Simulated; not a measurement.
## The vacancy V_F (site 1) in SnF4 (I4/mmm) at charge −1

How does the lattice of SnF4 (I4/mmm) respond to V_F (site 1) at charge −1, and which states lie at the filling edge? The model is a cell of 40 host atoms with 1 F taken out.

Calculated with an electronic-structure code; plane-wave PAW DFT, LDA and PBE0 form with 0.391 exact exchange; relaxation and single points of a defect supercell at fixed charge in a uniform background.

### 1. Starting point

The cell holds 39 atoms: 8 Sn and 31 F. Its edges and angles: a = 9.486 Å, b = 9.486 Å, c = 9.486 Å, α = 129.6°, β = 129.6°, γ = 74.1°. It derives from SnF4 (space group I4/mmm). Nearest the centre at fractional (0.376, 0.376, 0.500): Sn35 at 1.88 Å, F12 at 2.76 Å, F37 at 2.76 Å, F23 at 2.76 Å, F38 at 2.76 Å, F28 at 2.78 Å, F17 at 2.78 Å, F4 at 2.78 Å. The cell carries charge −1.

As a file:

```xyz
39
Lattice="-4.0413 4.0413 7.5705 4.0413 -4.0413 7.5705 4.0413 4.0413 -7.5705" Properties=species:S:1:pos:R:3 pbc="T T T"
Sn    0.0000    0.0000    0.0000
F     0.0000    0.0000    5.6882
F     0.0000    2.0207    0.0000
F     2.0207    0.0000    0.0000
F     0.0000    0.0000    1.8823
Sn    2.0207    2.0207   -3.7853
F     2.0207    4.0413   -3.7853
F     4.0413    2.0207   -3.7853
F     2.0207    2.0207   -1.9029
Sn    2.0207   -2.0207    3.7853
F     2.0207   -2.0207    9.4735
F     2.0207    0.0000    3.7853
F     4.0413   -2.0207    3.7853
F     2.0207   -2.0207    5.6676
Sn    4.0413    0.0000    0.0000
F     4.0413    0.0000    5.6882
F     4.0413    2.0207    0.0000
F     6.0620    0.0000    0.0000
F     4.0413    0.0000    1.8823
Sn   -2.0207    2.0207    3.7853
F    -2.0207    2.0207    9.4735
F    -2.0207    4.0413    3.7853
F     0.0000    2.0207    3.7853
F    -2.0207    2.0207    5.6676
Sn    0.0000    4.0413    0.0000
F     0.0000    4.0413    5.6882
F     0.0000    6.0620    0.0000
F     2.0207    4.0413    0.0000
F     0.0000    4.0413    1.8823
Sn    0.0000    0.0000    7.5705
F     0.0000    0.0000   13.2587
F     0.0000    2.0207    7.5705
F     2.0207    0.0000    7.5705
F     0.0000    0.0000    9.4529
Sn    2.0207    2.0207    3.7853
F     2.0207    2.0207    9.4735
F     2.0207    4.0413    3.7853
F     4.0413    2.0207    3.7853
F     2.0207    2.0207    5.6676
```

Screening for the image-charge correction: ε∞ = 2.56, ε0 = (12.48, 12.48, 4.33), from a response run on this crystal (DFPT, PBEsol) at that run's own cell.

The cell's shortest repeat is 8.1 Å.

### 2. The atoms on their starting sites, LDA

The cell holds 1 electron more than the neutral one, with a uniform background that keeps it neutral on the whole.

Contents of qm1.ideal/input.yaml:

```yaml
crystal:
  lattice:
    - [-2.02066583, 2.02066583, 3.78527086]
    - [2.02066583, -2.02066583, 3.78527086]
    - [2.02066583, 2.02066583, -3.78527086]
  atoms:
    - { symbol: Sn, position: [0.0, 0.0, 0.0] }
    - { symbol: F, position: [0.75136, 0.75136, 0.0] }
    - { symbol: F, position: [0.5, 0.0, 0.5] }
    - { symbol: F, position: [0.0, 0.5, 0.5] }
    - { symbol: F, position: [0.24864, 0.24864, 0.0] }
  supercell: [2, 2, 2]
  defects: [{ vacancy: 6 }]
total_charge: -1
basis:
  ecutwfc: 420
  xc_grid: 2
hamiltonian:
  xc: lda
kpoints:
  mp_grid: { grid: [1, 1, 1] }
scf:
  occupations: { method: fermi_dirac, width: 0.01 }
  max_iter: 60
output:
  forces: true
  charged_corrections:
    epsilon: 2.56
    static_epsilon: [12.48, 12.48, 4.33]
    defect_position: [0.37568, 0.37568, 0.5]
  eigenvalues: true
checkpoint:
  write: "../qm1.ideal.run"
  compress: false
  write_wavefunctions: false
  write_every: 100000
```

On the command line:

```console
> dft run input.yaml --threads 4 --pin off --max-ram 9420MiB --backend cpu --events-out ev --progress --plain --runs-dir out
```

Numbers of over 12 decimals in the logs are rounded to 6 here.

Output:

```text
[... repeated set-up lines and file paths are left out, and long positions are rounded to six places ...]
Engine: dft, aarch64-unknown-linux-gnu
Pseudopotentials: kind: paw
Pseudopotential: Sn, paw, valence charge 14, recommended cutoff 420 eV (normal), Sn.paw
Pseudopotential: F, paw, valence charge 7, recommended cutoff 420 eV (normal), F.paw
Functional definition: SPW92
  exchange = slater_x
  correlation = pw_c
Crystal: 39 atoms, lattice volume = 494.579 Å³
Basis set: ecut = 420 eV, 9669 PW (Γ), exchange–correlation on 128×128×128 points (8 copies of the dense FFT grid, shifted against one another)
Bands: 204, of which v1, the nominal top of the filled ones, is band 165 counted from 1 (164 counted from 0)
Symmetry: 8 space group operations
Space group: I4mm (ITA 107), of the structure as read, at distance tolerance 7.9e-5 Å
k-points: 1
Non-local potential: Sn, projectors of the file, l = 0: 2, l = 1: 2, l = 2: 2, l = 3: 2
Non-local potential: F, projectors of the file, l = 0: 2, l = 1: 2, l = 2: 1
PAW form: soft (Blöchl's): semilocal exchange-correlation on the pseudo side does not see the compensation charge
PAW frozen core: Sn, regenerated for the run's functional, and the local potential with it (the file was generated under x = pbe(κ = 0.804, μ = 0.219515), c = pbe(β = 0.066725))
PAW frozen core: F, regenerated for the run's functional, and the local potential with it (the file was generated under x = pbe(κ = 0.804, μ = 0.219515), c = pbe(β = 0.066725))
PAW one-centre angular grid: Sn, 590 points (default); XC on 64 Gauss nodes
PAW one-centre angular grid: F, 110 points (default); XC on 64 Gauss nodes
Initial density: superposition of atomic densities (neutral atoms scaled as one to the charged cell's electrons: chi_scale 0, normalization atom), corrected by the library's trained network
Initial wavefunctions: pseudopotential atomic-orbital guess
Functional: x = slater, c = lda
SCF iter   1: F=—  HF=-71642.836916 eV  |F-HF|=—  |Δ(HF+E_count)|=         —  Δρ=3.35e-2  dr2=5.15e0  ethr=1.77e-3  ⟨swp⟩=5.0  Hψ=807  notcnv=0  defer=22
preconditioner: auto → Resta (q_TF=auto, 2.550 Å⁻¹)  ε∞=3.3  [insulator: Δε(μ)=1.806 eV  Ē_g=20.036 eV  σ=0.010 eV  W_gap=1.00  n_scr=130 (ndim 8)  ℏωp=30.3 eV  f_vac=0.091  D(μ)=0.00/eV (n_scr^D=0)  ε∞_Penn≈3.3]
SCF iter   2: F=—  HF=-71641.395489 eV  |F-HF|=—  |Δ(HF+E_count)|=    1.44e0  Δρ=9.27e-3  dr2=2.27e-1  ethr=1.56e-3  ⟨swp⟩=2.0  Hψ=308  notcnv=0  defer=34
SCF iter   3: F=—  HF=-71641.325002 eV  |F-HF|=—  |Δ(HF+E_count)|=   7.05e-2  Δρ=3.71e-3  dr2=5.18e-2  ethr=6.87e-5  ⟨swp⟩=3.0  Hψ=334  notcnv=0  defer=21
automatic band count: iteration 3 solves 191 bands in place of 204: the levels show a gap, and the empty bands left out lie too high to hold charge; the band table lists the bands solved (type scf.n_extra_bands for more)
SCF iter   4: F=—  HF=-71641.309083 eV  |F-HF|=—  |Δ(HF+E_count)|=   1.59e-2  Δρ=1.45e-3  dr2=7.35e-3  ethr=1.57e-5  ⟨swp⟩=3.0  Hψ=318  notcnv=0  defer=21
SCF iter   5: F=—  HF=-71641.307692 eV  |F-HF|=—  |Δ(HF+E_count)|=   1.39e-3  Δρ=5.62e-4  dr2=1.22e-3  ethr=2.23e-6  ⟨swp⟩=2.0  Hψ=334  notcnv=0  defer=21
SCF iter   6: F=—  HF=-71641.307596 eV  |F-HF|=—  |Δ(HF+E_count)|=   9.57e-5  Δρ=1.52e-4  dr2=1.44e-4  ethr=3.70e-7  ⟨swp⟩=2.0  Hψ=334  notcnv=0  defer=21
SCF iter   7: F=—  HF=-71641.307623 eV  |F-HF|=—  |Δ(HF+E_count)|=   2.62e-5  Δρ=4.81e-5  dr2=1.99e-5  ethr=4.36e-8  ⟨swp⟩=2.0  Hψ=312  notcnv=0  defer=21
SCF iter   8: F=—  HF=-71641.308452 eV  |F-HF|=—  |Δ(HF+E_count)|=   8.29e-4  Δρ=2.36e-5  dr2=2.36e-6  ethr=6.02e-9  ⟨swp⟩=2.0  Hψ=312  notcnv=0  defer=21
SCF iter   9: F=—  HF=-71641.308452 eV  |F-HF|=—  |Δ(HF+E_count)|=   1.76e-7  Δρ=1.45e-5  dr2=7.45e-7  ethr=7.15e-10  ⟨swp⟩=3.0  Hψ=313  notcnv=0  defer=21
SCF iter  10: F=—  HF=-71641.308452 eV  |F-HF|=—  |Δ(HF+E_count)|=   7.14e-8  Δρ=4.02e-6  dr2=1.01e-7  ethr=2.26e-10  ⟨swp⟩=2.0  Hψ=312  notcnv=0  defer=21
SCF iter  11: F=-71641.308452 eV  HF=-71641.308452 eV  |F-HF|=4.15e-9  |Δ(HF+E_count)|=   1.04e-8  Δρ=1.55e-6  dr2=1.07e-8  ethr=3.03e-11  ⟨swp⟩=12.0  Hψ=857  notcnv=0
SCF 1 converged in 11 iterations: F = -71641.308452 eV  dr2 = 1.07e-8
  greatest PAW one-centre occupation: 0.998 electrons in one spin orbital (limit 2), on the Sn atom at site 9 (counted from 0), in its partial waves of l = 2
SCF converged after 11 iterations
Free energy (F): -71641.308452 eV
Harris-Foulkes:  -71641.308452 eV  (|F-HF|=4.15e-9)
Internal energy: -71641.308452 eV  (E = F + TS)
E sigma→0 (E₀):  -71641.308452 eV
Fermi energy:    6.167341 eV
--- Per-component energies (eV) ---
  E_band       = -2264.395892
  E_kinetic    = 7893.020628
  E_local      = -26399.969657  (includes V_loc(G=0)·N_el)
  E_nonlocal   = 2154.562240
  E_hartree    = 11520.009647
  E_xc         = -5421.351528
  E_vxc        = -3889.229980  (∫ρ·V_xc dr)
  E_paw        = -37866.835418  (= ΣΔE_a)
  E_vpaw       = -5062.854714  (= ΣTr[D̂ρ^β])
  E_aug_tail   = 0.062592  (compensation charges beyond the density's cutoff)
  E_ewald      = -23527.716945
  E_core_change = 6.909989  (= ΣΔE_core)
  E_smearing   = -0.000000  (= −TS)
  E_closure    = -0.000000  (closes the sum)
  E_deformation_potential = -12.789783  (in the stress; not in F)
  Σ components = -71641.308452   (vs F -71641.308452, Δ=0.00e0)
--- Forces (eV/Å), atoms counted from 1 ---
  atom   1  Sn    -0.32487661    -0.32487661    -0.31439268
  atom   2  F     -0.03365076    -0.03365076    -0.23427196
  atom   3  F      0.16703171     0.00000000     0.14800480
  atom   4  F     -0.00000000     0.16703171     0.14800480
  [... 7 atoms left out ...]
  atom  12  F     -0.00000000    -1.01026659    -0.10619330
  [... 4 atoms left out ...]
  atom  17  F     -0.16703171     0.00000000     0.14800480
  [... 5 atoms left out ...]
  atom  23  F     -1.01026659     0.00000000    -0.10619330
  [... 4 atoms left out ...]
  atom  28  F     -0.00000000    -0.16703171     0.14800480
  atom  29  F      0.14546356    -0.14546356     0.31547118
  [... 5 atoms left out ...]
  atom  35  Sn     0.00000000     0.00000000    -0.79395909
  [... 1 atom left out ...]
  atom  37  F     -0.00000000     1.01026659    -0.10619330
  atom  38  F      1.01026659     0.00000000    -0.10619330
  [... 1 atom left out ...]
  max |Σ_I F_I| component: 1.27e-5 eV/Å
--- Charged-cell corrections in eV (Makov–Payne, q = -1.000 e, ε = 2.560 of the electrons, [12.480, 12.480, 4.330] with the ions) ---
  F (periodic)     = -71641.308452  (uncorrected; the corrections below are reported, never added to it)
  E_corr1          = +1.023071  (monopole, q²α_M/2εL)
  F Makov-Payne    = n/a  (the rows are of the electrons' constant alone; dft place-levels tells what screens the charge)
  no potential alignment in this run, which stands beside a crystal: run the host's input off dft write-host-input, and read the two finished runs by dft place-levels (neither reads a slab, a wire or a sheet, whose cell leaves a vacuum)
--- Band table (eV) ---
  k-point 0: bands = ["-19.3968", "-19.3448", "-19.3448", "-19.3072", [... 183 left out ...] "14.7592", "14.7741", "14.7896", "14.9673"]
```

Elapsed: 3.2 s, on 4 threads of Arm Neoverse V2, shared host; peak memory 0.61 GiB; 9.8 s of CPU time.

Reading the cycles: dr2 is the Hartree energy of the density residual (eV), the measure of convergence; HF is the Harris–Foulkes estimate of the energy, which meets the free energy F at convergence.

### 3. Geometry

Random displacements of about 0.05 Å break the site symmetry at the start, so that the relaxation can reach a distorted minimum if there is one.

qm1.relax/input.yaml, as its differences from qm1.ideal/input.yaml of step 2:

```diff
@@ -22,3 +22,3 @@
 scf:
-  occupations: { method: fermi_dirac, width: 0.01 }
+  occupations: { method: fixed }
   max_iter: 60
@@ -30,7 +30,10 @@
     defect_position: [0.37568, 0.37568, 0.5]
-  eigenvalues: true
+relax:
+  f_tol: 0.02
+  max_steps: 60
+  random_displacement: { amplitude: 0.05, seed: 11 }
 checkpoint:
-  write: "../qm1.ideal.run"
+  write: "../qm1.relax.run"
   compress: false
-  write_wavefunctions: false
+  write_wavefunctions: true
   write_every: 100000
```

Output:

```text
[...]
Crystal: 39 atoms, lattice volume = 494.579 Å³
Basis set: ecut = 420 eV, 9669 PW (Γ), exchange–correlation on 128×128×128 points (8 copies of the dense FFT grid, shifted against one another)
Bands: 204, of which v1, the nominal top of the filled ones, is band 165 counted from 1 (164 counted from 0)
Symmetry: 1 space group operations
k-points: 1
[...]
SCF iter   1: F=—  HF=-71642.250139 eV  |F-HF|=—  |Δ(HF+E_count)|=         —  Δρ=3.37e-2  dr2=5.35e0  ethr=1.77e-3  ⟨swp⟩=4.0  Hψ=747  notcnv=0  defer=37
[...]
SCF iter   8: F=-71640.682498 eV  HF=-71640.682499 eV  |F-HF|=9.32e-7  |Δ(HF+E_count)|=   2.45e-6  Δρ=2.70e-5  dr2=3.07e-6  ethr=3.03e-9  ⟨swp⟩=4.0  Hψ=631  notcnv=0
SCF 1 converged in 8 iterations: F = -71640.682498 eV  dr2 = 3.07e-6
[...]
relax step   1: F+E_penalty+E_count = -71640.68249776 eV  Δ(F+E_penalty+E_count) = +0.000e0 eV  max|allowed force component| = 3.593e0 eV/Å  Δτ_max = 0.0000 Å  (8 SCF iters, dr2 threshold 1.00e-5 eV, accepted)
[...]
relax step   2: F+E_penalty+E_count = -71641.48578495 eV  Δ(F+E_penalty+E_count) = -8.033e-1 eV  max|allowed force component| = 1.107e0 eV/Å  Δτ_max = 0.1072 Å  (6 SCF iters, dr2 threshold 1.00e-4 eV, accepted)
relax step   3: F+E_penalty+E_count = -71641.60347101 eV  Δ(F+E_penalty+E_count) = -1.177e-1 eV  max|allowed force component| = 2.008e-1 eV/Å  Δτ_max = 0.2000 Å  (6 SCF iters, dr2 threshold 7.67e-5 eV, accepted)
relax step   4: F+E_penalty+E_count = -71641.66273493 eV  Δ(F+E_penalty+E_count) = -5.926e-2 eV  max|allowed force component| = 6.261e-2 eV/Å  Δτ_max = 0.1001 Å  (7 SCF iters, dr2 threshold 2.52e-6 eV, accepted)
[...]
relax step   5: F+E_penalty+E_count = -71641.66549549 eV  Δ(F+E_penalty+E_count) = -2.761e-3 eV  max|allowed force component| = 1.660e-2 eV/Å  Δτ_max = 0.0293 Å  (7 SCF iters, accepted)
NSCF: frozen V_eff on 1 k-points
the band table was solved once a step of the walk had ended and its energy, with any forces and stress, was formed, with the checks that follow a solve (909 applications of the Hamiltonian). They found nothing against the state; [...]
SCF converged after 7 iterations
Free energy (F): -71641.665495 eV
[...]
Internal energy: -71641.665495 eV  (E = F + TS)
E sigma→0 (E₀):  -71641.665495 eV
Fermi energy:    5.271064 eV
[...]
--- Forces (eV/Å), atoms counted from 1 ---
  atom   1  Sn    -0.00180338    -0.00886912     0.00306961
  atom   2  F      0.00054657     0.00059280    -0.00719875
  atom   3  F     -0.00372725    -0.00530964    -0.00586702
  atom   4  F     -0.00603806    -0.00453013    -0.00204182
  atom   5  F      0.00170421     0.00029807     0.00521539
  atom   6  Sn    -0.00013118    -0.00014877    -0.01189390
  atom   7  F     -0.00016065    -0.00216782    -0.00547939
  atom   8  F     -0.00432648    -0.00046671    -0.00061210
  atom   9  F      0.00171195     0.00047856     0.01121694
  atom  10  Sn     0.00081328     0.00750444    -0.01660044
  atom  11  F     -0.00004658     0.00221355     0.00421916
  atom  12  F      0.00129454     0.00595326    -0.00096555
  atom  13  F     -0.00142577     0.00020290    -0.00018330
  atom  14  F      0.00397808    -0.00041857     0.00760643
  atom  15  Sn    -0.00337225    -0.00948807     0.00489760
  atom  16  F     -0.00074349     0.00317531    -0.00728521
  atom  17  F      0.00262656    -0.00155763    -0.00326751
  atom  18  F      0.00782249    -0.00046768     0.00335222
  atom  19  F     -0.00121180     0.00049061     0.00565893
  atom  20  Sn     0.00335930     0.00074115    -0.01529703
  atom  21  F      0.00173346    -0.00087020     0.00306667
  atom  22  F     -0.00001286    -0.00087989     0.00249097
  atom  23  F      0.00514661     0.00214585    -0.00245419
  atom  24  F      0.00167983     0.00250461     0.00608421
[...]
atom  32  F      0.00310643     0.00730276     0.00327476
  atom  33  F      0.00066480     0.00208291     0.00182325
  atom  34  F      0.00128635    -0.00221020     0.00896232
  atom  35  Sn    -0.00075686     0.00548486    -0.00810802
  atom  36  F      0.00034780     0.00141909    -0.00062850
  atom  37  F     -0.00207181    -0.00980688    -0.00202804
  atom  38  F     -0.00600722    -0.00137164    -0.00262903
  atom  39  F     -0.00098728    -0.00045850     0.01463123
  max |Σ_I F_I| component: 1.13e-4 eV/Å
--- Charged-cell corrections in eV (Makov–Payne, q = -1.000 e, ε = [12.480, 12.480, 4.330]) ---
[...]
E_corr1          = +0.270881  (monopole, q²α_M/2ε̄L, of the cell on which ε is isotropic)
  F Makov-Payne    = -71641.394615  (F + E_corr1; no measured alignment; for a localised charge, not one spread in a band: unchecked)
[...]
--- Band table (eV) ---
[...]
--- Relaxed structure (5 steps of the walk, 5 accepted, 0 SCFs on fresh bases) ---
  F+E_penalty+E_count = -71641.66549549 eV   max|allowed force component| = 1.660e-2 eV/Å
  atoms:
    - { symbol: Sn, position: [-0.004026, -0.004372, -0.005273] }
    - { symbol: F, position: [0.376039, 0.375236, 0.003237] }
    - { symbol: F, position: [0.247939, 0.006887, 0.255588] }
    - { symbol: F, position: [0.008158, 0.247589, 0.256384] }
    - { symbol: F, position: [0.129952, 0.128686, 0.012136] }
    - { symbol: Sn, position: [-0.000973, -0.002236, 0.499036] }
    - { symbol: F, position: [0.247265, -0.001520, 0.746743] }
    - { symbol: F, position: [-0.000435, 0.245667, 0.747126] }
    - { symbol: F, position: [0.123109, 0.122680, 0.496772] }
    - { symbol: Sn, position: [0.006073, 0.499874, 0.003825] }
    - { symbol: F, position: [0.374410, 0.873754, 1.982553825444211e-5] }
    - { symbol: F, position: [0.246496, 0.496535, 0.245380] }
    - { symbol: F, position: [-0.001030, 0.749577, 0.251274] }
    - { symbol: F, position: [0.133186, 0.627546, 0.003828] }
    - { symbol: Sn, position: [-0.004227, 0.496847, 0.495724] }
    - { symbol: F, position: [0.375533, 0.868985, 0.496623] }
    - { symbol: F, position: [0.247013, 0.488845, 0.738111] }
    - { symbol: F, position: [0.006900, 0.750290, 0.752255] }
    - { symbol: F, position: [0.131903, 0.613181, 0.498558] }
    - { symbol: Sn, position: [0.501072, 0.002391, 0.001327] }
    - { symbol: F, position: [0.875971, 0.373058, 0.000886] }
    - { symbol: F, position: [0.750355, -0.002863, 0.250979] }
    - { symbol: F, position: [0.497048, 0.243637, 0.241536] }
    - { symbol: F, position: [0.629808, 0.129363, 0.002259] }
    - { symbol: Sn, position: [0.497467, -0.004320, 0.495729] }
    - { symbol: F, position: [0.869243, 0.374824, 0.496773] }
    - { symbol: F, position: [0.751289, 0.005957, 0.751119] }
    - { symbol: F, position: [0.489756, 0.246491, 0.738748] }
    - { symbol: F, position: [0.612645, 0.132976, 0.498586] }
    - { symbol: Sn, position: [0.497358, 0.497056, -0.003110] }
    - { symbol: F, position: [0.869681, 0.868839, -0.008710] }
    - { symbol: F, position: [0.751861, 0.499034, 0.243310] }
    - { symbol: F, position: [0.501331, 0.752061, 0.244673] }
    - { symbol: F, position: [0.610133, 0.608828, -0.028166] }
    - { symbol: Sn, position: [0.513968, 0.510189, 0.506779] }
    - { symbol: F, position: [0.872625, 0.871372, 0.498322] }
    - { symbol: F, position: [0.763646, 0.499090, 0.759709] }
    - { symbol: F, position: [0.498258, 0.759328, 0.755836] }
    - { symbol: F, position: [0.637709, 0.636313, 0.500329] }
```

Run time: 9 s. Hardware: 4 threads; peak memory 0.63 GiB.

Relaxation path:

```tsv
step	energy less that of the first step (eV)	largest force component (eV/Å)
1	0.0000	3.5927
2	-0.8033	1.1075
3	-0.9210	0.2008
4	-0.9802	0.0626
5	-0.9830	0.0166
```

The atoms that moved most (Å, from the sites as typed, ahead of the random displacement, the mean shift of all atoms taken out):

```tsv
atom	dx	dy	dz	length
F39	0.006	0.008	0.184	0.184
F34	-0.108	-0.108	-0.017	0.154
Sn35	0.023	0.044	0.126	0.135
F29	0.087	-0.087	-0.018	0.124
F19	-0.071	0.071	-0.022	0.102
F37	-0.009	0.099	0.017	0.101
F38	0.079	-0.020	0.008	0.082
F5	0.055	0.055	-0.022	0.081
```

Final coordinates:

```xyz
39
Lattice="-4.0413 4.0413 7.5705 4.0413 -4.0413 7.5705 4.0413 4.0413 -7.5705" Properties=species:S:1:pos:R:3 pbc="T T T"
Sn   -0.0227   -0.0199   -0.0237
F     0.0098    0.0163    5.6631
F     0.0587    2.0071   -0.0058
F     2.0038    0.0685   -0.0048
F     0.0439    0.0542    1.8662
Sn    2.0117    2.0219   -3.8023
F     2.0124    4.0233   -3.7928
F     4.0140    2.0248   -3.7996
F     2.0059    2.0094   -1.9001
Sn    2.0111   -1.9802    3.8013
F     2.0181   -2.0179    9.4491
F     2.0022   -0.0188    3.7675
F     4.0489   -2.0180    3.7646
F     2.0133   -1.9824    5.7302
Sn    4.0284   -0.0216   -0.0235
F     4.0012    0.0128    5.6620
F     3.9603    2.0056   -0.0171
F     6.0444    0.0358    0.0374
F     3.9598    0.0698    1.8663
Sn   -2.0100    2.0207    3.8014
F    -2.0289    2.0360    9.4491
F    -2.0297    4.0583    3.7589
F    -0.0480    2.0002    3.7788
F    -2.0133    2.0316    5.7302
Sn   -0.0245    4.0313   -0.0195
F     0.0095    4.0057    5.6574
F     0.0234    6.0477    0.0464
F     2.0024    3.9686   -0.0189
F     0.0765    3.9535    1.8702
Sn   -0.0138   -0.0113    7.5518
F    -0.0386   -0.0318   13.2275
F    -0.0385    2.0051    7.6280
F     2.0021   -0.0245    7.6365
F    -0.1191   -0.1086    9.4414
Sn    2.0328    2.0633    3.9168
F     2.0088    2.0189    9.4304
F     2.0011    4.1394    3.8082
F     4.1097    1.9995    3.7985
F     2.0164    2.0276    5.8573
```

The largest force component ends at 0.0166 eV/Å, within the tolerance of 0.02 eV/Å. The energy fell by 0.98 eV, counted from the randomly displaced start.

Neighbours of the ideal centre at the end:

```tsv
atom	distance (Å)
Sn35	2.014
F34	2.697
F17	2.729
F4	2.730
F28	2.737
F3	2.737
F29	2.742
F19	2.751
F12	2.763
F5	2.789
F23	2.793
```

(Part 1 of 2 ends here.)

[Logs are printed without paths, hosts, clocks, repeated set-up lines and the standing remarks that a program may print on its own settings, such as how far it seeks lower states.]

[Hosts, paths, dates, database ids (printed as entryN), source tags and the programs' standing remarks are cut or masked in the printed files.]

[A defect's name tells the site on which it was built; relaxed atoms can leave that site.]

[For some hosts the program warned that the k-mesh of the response run may be too coarse for force constants and the static dielectric constant; such warnings are not shown here.]
